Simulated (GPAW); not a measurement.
**Core-hole calculation of the F K edge in CsHF2 (I4/mcm)**

What does one-electron theory with a core hole give for the F K edge of CsHF2 (I4/mcm)?

Main program and level: GPAW 26.7.0; X-ray absorption from dipole matrix elements to empty bands, plane-wave PAW LDA.

## Step 1: Set-up

It takes space group I4/mcm (No. 140, tetragonal). The conventional cell has a = 6.113 Å, b = 6.113 Å, c = 7.778 Å, α = 90.00°, β = 90.00°, γ = 90.00°. Cs has 8 F at 3.08 Å and 8 H at 3.62 Å nearest. F has 1 H at 1.14 Å and 4 Cs at 3.08 Å nearest. Nearest to H lie 4 F at 1.14 to 3.18 Å and 8 Cs at 3.62 Å. Farther neighbours and most contacts between anions are not listed.

As a file:

```xyz
8
Lattice="-3.0563 3.0563 3.8888 3.0563 -3.0563 3.8888 3.0563 3.0563 -3.8888" Properties=species:S:1:pos:R:3 pbc="T T T"
Cs    0.0000    0.0000    1.9444
Cs    0.0000    0.0000    5.8332
F     2.2495    0.8068    0.0000
F     0.8068    3.8631    0.0000
F     0.8068    2.2495    3.8888
F     2.2495   -0.8068    3.8888
H     3.0563    0.0000    0.0000
H     0.0000    3.0563    0.0000
```

## Step 2: Ground state of the crystal

A plain self-consistent run shows whether there is a gap, which decides the set-up of the core-hole run.

scf.py

```python
import numpy as np
from ase import Atoms
from ase.parallel import parprint, paropen
from gpaw import GPAW, PW, FermiDirac, Mixer, MixerDif, setup_paths
from gpaw.test import gen
setup_paths.insert(0, '.')
gen('F', name='nch1s', xcname='LDA', corehole=(1, 0, 0), write_xml=True)
from gpaw.mpi import world
world.barrier()

atoms = Atoms('Cs2F4H2',
    cell=[[-3.05629785, 3.05629785, 3.88882505],
     [3.05629785, -3.05629785, 3.88882505],
     [3.05629785, 3.05629785, -3.88882505]],
    scaled_positions=[[0.25, 0.25, 0],
     [0.75, 0.75, 0],
     [0.1319863, 0.36801369, 0.5],
     [0.6319863, 0.1319863, 0.76397261],
     [0.8680137, 0.6319863, 0.5],
     [0.36801369, 0.8680137, 0.23602739],
     [0, 0.5, 0.5],
     [0.5, 0, 0.5]],
    pbc=True)
atoms.calc = calc = GPAW(legacy_gpaw=True, mode=PW(500, force_complex_dtype=True), xc='LDA', setups={2: 'nch1s'},
    kpts={'size': (6, 6, 6), 'gamma': True}, occupations=FermiDirac(0.05),
    charge=0, mixer=Mixer(0.1, 5, 50), maxiter=150,
    convergence={'density': 0.0001, 'eigenstates': 1e-6}, txt='scf.txt')
energy = atoms.get_potential_energy() + calc.get_reference_energy()
ef = calc.get_fermi_level()
out = dict(energy=energy, fermi=ef, forces=atoms.get_forces().tolist())
parprint(f'all-electron energy {energy:.4f} eV, Fermi level {ef:.4f} eV')
ev = np.array([[calc.get_eigenvalues(k, s) for k in range(len(calc.get_ibz_k_points()))] for s in range(calc.get_number_of_spins())])
out['homo'], out['lumo'], out['counts'] = ev[ev < ef].max(), ev[ev > ef].min(), sorted(set((ev < ef).sum((0, 2)).tolist()))
out['filled'] = (ev[:, 0] < ef).sum(1).tolist()
import json
with paropen('out.json', 'w') as f:
    json.dump(out, f)
```

On the command line:

```sh
OMP_NUM_THREADS=1 mpirun -n 4 gpaw python scf.py
```

Numbers of over 12 decimals in the logs are rounded to 6 here.

Output:

```text
Input parameters:
  convergence: {density: 0.0001,
                eigenstates: 1e-06}
  kpts: {gamma: True,
         size: (6, 6, 6)}
  maxiter: 150
  mixer: {backend: pulay,
          beta: 0.1,
          method: separate,
          nmaxold: 5,
          weight: 50}
  mode: {ecut: 500.0,
         force_complex_dtype: True,
         name: pw}
  occupations: {fixmagmom: False,
                name: fermi-dirac,
                width: 0.05}
  setups: {2: nch1s}

Initialize ...

[... PAW data sets ...]

Reference energy: -434088.623613  # eV

Spin-paired calculation

[... convergence settings ...]
Symmetries present (total): 2
  [... symmetry matrices ...]

216 k-points: 6 x 6 x 6 Monkhorst-Pack grid + [1/12,1/12,1/12]
68 k-points in the irreducible part of the Brillouin zone
       k-points in crystal coordinates                weights
   0:     0.00000000    0.00000000    0.00000000          1/216
   1:     0.00000000    0.00000000    0.16666667          2/216
   2:     0.00000000    0.00000000    0.33333333          2/216
   3:     0.00000000    0.00000000    0.50000000          1/216
   4:     0.16666667   -0.16666667   -0.33333333          2/216
   5:     0.16666667   -0.16666667   -0.16666667          2/216
   6:     0.16666667   -0.16666667    0.00000000          2/216
   7:     0.16666667   -0.16666667    0.16666667          2/216
   8:     0.16666667   -0.16666667    0.33333333          2/216
   9:     0.16666667   -0.16666667    0.50000000          2/216
          ...
  67:     0.50000000    0.50000000    0.50000000          1/216

Wave functions: Plane wave expansion
  Cutoff energy: 500.000 eV
  Number of coefficients (min, max): 3654, 3714
  Pulay-stress correction: 0.000000 eV/Ang^3 (de/decut=0.000000)
  Using FFTW library
  Wavefunction extrapolation:
    Improved wavefunction reuse through dual PAW basis

Occupation numbers: Fermi-Dirac:
  width: 0.0500  # eV

Eigensolver
   Davidson(niter=2)

Densities:
  Coarse grid: 30*30*30 grid
  Fine grid: 60*60*60 grid
  Total Charge: 0.000000

Density mixing:
  Method: separate
  Backend: pulay
  Linear mixing parameter: 0.1
  old densities: 5
  Width of damping distribution: 1.1
  Damping of long wavelength oscillations: 50

[... Hamiltonian set-up ...]
Number of atoms: 8
Number of atomic orbitals: 28
Number of bands in calculation: 28
Number of valence electrons: 48
Bands to converge: occupied

... initialized

Initializing position-dependent things.

Density initialized from atomic densities
Creating initial wave functions:
  28 bands from LCAO basis set

       Cs
           F

            F

       CsH  F
             F
               H

Atomic positions and initial magnetic moments

Positions:
   0 Cs     0.000000    0.000000    1.944413    ( 0.0000,  0.0000,  0.0000)
   1 Cs     0.000000    0.000000    5.833238    ( 0.0000,  0.0000,  0.0000)
   2 F      2.249519    0.806779   -0.000000    ( 0.0000,  0.0000,  0.0000)
   3 F      0.806779    3.863077   -0.000000    ( 0.0000,  0.0000,  0.0000)
   4 F      0.806779    2.249519    3.888825    ( 0.0000,  0.0000,  0.0000)
   5 F      2.249519   -0.806779    3.888825    ( 0.0000,  0.0000,  0.0000)
   6 H      3.056298    0.000000    0.000000    ( 0.0000,  0.0000,  0.0000)
   7 H      0.000000    3.056298    0.000000    ( 0.0000,  0.0000,  0.0000)

Unit cell:
           periodic     x           y           z      points  spacing
  1. axis:    yes   -3.056298    3.056298    3.888825    30     0.1602
  2. axis:    yes    3.056298   -3.056298    3.888825    30     0.1602
  3. axis:    yes    3.056298    3.056298   -3.888825    30     0.1441

  Lengths:   5.814196   5.814196   5.814196
  Angles:  116.574453 116.574453  96.043257

Effective grid spacing dv^(1/3) = 0.1752

iter:   1   -38.049726
iter:   2   -37.276597   -1.26  -1.21
iter:   3   -36.376152   -0.76  -1.29
iter:   4   -36.334771   -1.44  -1.51
iter:   5   -36.315875   -1.68  -1.72
iter:   6   -36.291848   -2.45  -2.22
iter:   7   -36.299985   -2.59  -2.46
iter:   8   -36.291093c  -2.42  -2.43
iter:   9   -36.289038c  -3.85  -2.81
iter:  10   -36.290842c  -3.31  -3.22
iter:  11   -36.289015c  -3.54  -2.83
iter:  12   -36.289059c  -4.63  -3.89
iter:  13   -36.289039c  -4.91  -3.65
iter:  14   -36.289027c  -5.91  -3.92
iter:  15   -36.289027c  -7.31c -4.73c

Converged after 15 iterations.

Dipole moment: (0.000000, -0.000000, -0.000000) |e|*Ang

Energy contributions relative to reference atoms: (reference = -434088.623613)

Kinetic:        +33.744041
Potential:      -34.372068
External:        +0.000000
XC:             -36.500785
Entropy (-ST):   -0.000000
Local:           +0.839786
SIC:             +0.000000
--------------------------
Free energy:    -36.289027
Extrapolated:   -36.289027

Showing only first 2 kpts
 Kpt  Band  Eigenvalues  Occupancy
  0    22     -0.49862    2.00000
  0    23     -0.38310    2.00000
  0    24      5.89336    0.00000
  0    25      7.40576    0.00000

  1    22     -0.51607    2.00000
  1    23     -0.46618    2.00000
  1    24      6.35321    0.00000
  1    25      7.54030    0.00000

Fermi level: 1.82960

Gap: 6.276 eV
Transition (v -> c):
  (s=0, k=0, n=23, [0.00, 0.00, 0.00]) -> (s=0, k=0, n=24, [0.00, 0.00, 0.00])
No difference between direct/indirect transitions

Forces in eV/Ang:
  0 Cs    0.00000   -0.00000   -0.00000
  1 Cs    0.00000   -0.00000    0.00000
  2 F    -0.13232    0.13232    0.00000
  3 F     0.13222    0.13221    0.00000
  4 F     0.13232   -0.13232    0.00000
  5 F    -0.13222   -0.13221    0.00000
  6 H    -0.00000    0.00000    0.00000
  7 H     0.00000   -0.00000    0.00000
Scalar-relativistic atomic LDA calculation for F (Fluorine, Z=9)
Core hole in 1s state (1s occupation: 2.0)
300 radial gridpoints.
|------------------------------------------------|
|------------------------------------------------|
[... the atom generator's iteration count ...]

Energy contributions:
-------------------------
Kinetic:      +98.924702
XC:            -9.628727
Potential:   -188.480882
-------------------------
Total:        -99.184907

state      eigenvalue         ekin         rmax
-----------------------------------------------
1s^2.0 :   -24.213779    36.855229        0.115
2s^2.0 :    -1.089490     4.159703        0.767
2p^5.0 :    -0.415007     3.378968        0.703
-----------------------------------------------
(units: Bohr and Hartree)

Generating PAW setup
Kinetic energy of the core from tauc = 73.784289
Cutoffs:
rc(s)=1.200
rc(p)=1.200
rc(d)=1.200
rc(vbar)=1.080
rc(comp)=1.200
rc(nct)=1.200

Kinetic energy of the core states: 73.710458
Charge: 0.0
Core electrons: 2.0
Valence electrons: 7.0
Pseudo-core charge: 0.000387
Shape function alpha=6.944
Pseudo-electron charge 6.013308
state    eigenvalue         norm
--------------------------------
2s(2) :    -1.089490     1.062936
*s    :    -0.089490
2p(5) :    -0.415007     0.777410
*p    :     0.584993
*d    :     0.000000
--------------------------------

Diagonalizing with gridspacing h=0.050

state   all-electron     PAW
-------------------------------
2s:      -1.089490    -1.091166
2p:      -0.415007    -0.417133
*d:                    0.051257
*f:                    0.077758
-------------------------------
all-electron energy -434124.9126 eV, Fermi level 1.8296 eV
```

Run time: 28 s. Hardware: 4 MPI ranks of Intel Xeon Platinum 8488C (Sapphire Rapids), shared host; peak memory 0.26 GiB; 1.8 min of CPU time.

The mesh shows a gap of 6.28 eV, so the hole is first treated in a charged cell, without the excited electron.

## Step 3: Cell without a hole, the energy reference

The photon energy needs a difference of total energies, so the cell and mesh of the coming hole run are first run without a hole.

scf.py, as its differences from that of step 2:

```diff
@@ -24,3 +24,3 @@
 atoms.calc = calc = GPAW(legacy_gpaw=True, mode=PW(500, force_complex_dtype=True), xc='LDA', setups={2: 'nch1s'},
-    kpts={'size': (6, 6, 6), 'gamma': True}, occupations=FermiDirac(0.05),
+    kpts={'size': (4, 4, 4), 'gamma': True}, occupations=FermiDirac(0.02),
     charge=0, mixer=Mixer(0.1, 5, 50), maxiter=150,
```

Output:

```text
Input parameters:
  convergence: {density: 0.0001,
                eigenstates: 1e-06}
  kpts: {gamma: True,
         size: (4, 4, 4)}
  maxiter: 150
  mixer: {backend: pulay,
          beta: 0.1,
          method: separate,
          nmaxold: 5,
          weight: 50}
  mode: {ecut: 500.0,
         force_complex_dtype: True,
         name: pw}
  occupations: {fixmagmom: False,
                name: fermi-dirac,
[...]
2s(2) :    -1.089490     1.062936
*s    :    -0.089490
2p(5) :    -0.415007     0.777410
*p    :     0.584993
*d    :     0.000000
--------------------------------

Diagonalizing with gridspacing h=0.050

state   all-electron     PAW
-------------------------------
2s:      -1.089490    -1.091166
2p:      -0.415007    -0.417133
*d:                    0.051257
*f:                    0.077758
-------------------------------
all-electron energy -434124.9120 eV, Fermi level 1.8296 eV
[key lines of the parts left out:]
Converged after 15 iterations.
Dipole moment: (0.000000, -0.000000, -0.000000) |e|*Ang
Free energy:    -36.288362
Fermi level: 1.82960
```

Wall time 13 s (4 MPI ranks); peak memory 0.22 GiB; 52 s of CPU time.

Reference energy: -434124.912 eV with the cores included.

(Continued in part 2 of 2.)

[Banner, clock and machine lines of the logs are left out without a mark of their own.]

[Logs are printed without paths, hosts, clocks, repeated set-up lines and the standing remarks that a program may print on its own settings, such as how far it seeks lower states.]

[Hosts, paths, dates, database ids (printed as entryN), source tags and the programs' standing remarks are cut or masked in the printed files.]

[Lists of maxima count a maximum above −3 eV only where it reaches 4 % of the highest in the window and stands out from its surroundings by 2 % of it (1.5 % where it reaches 55 %); shoulders and weaker maxima are passed over, and of the rest the first, up to two pre-edge ones and the few strongest are named.]
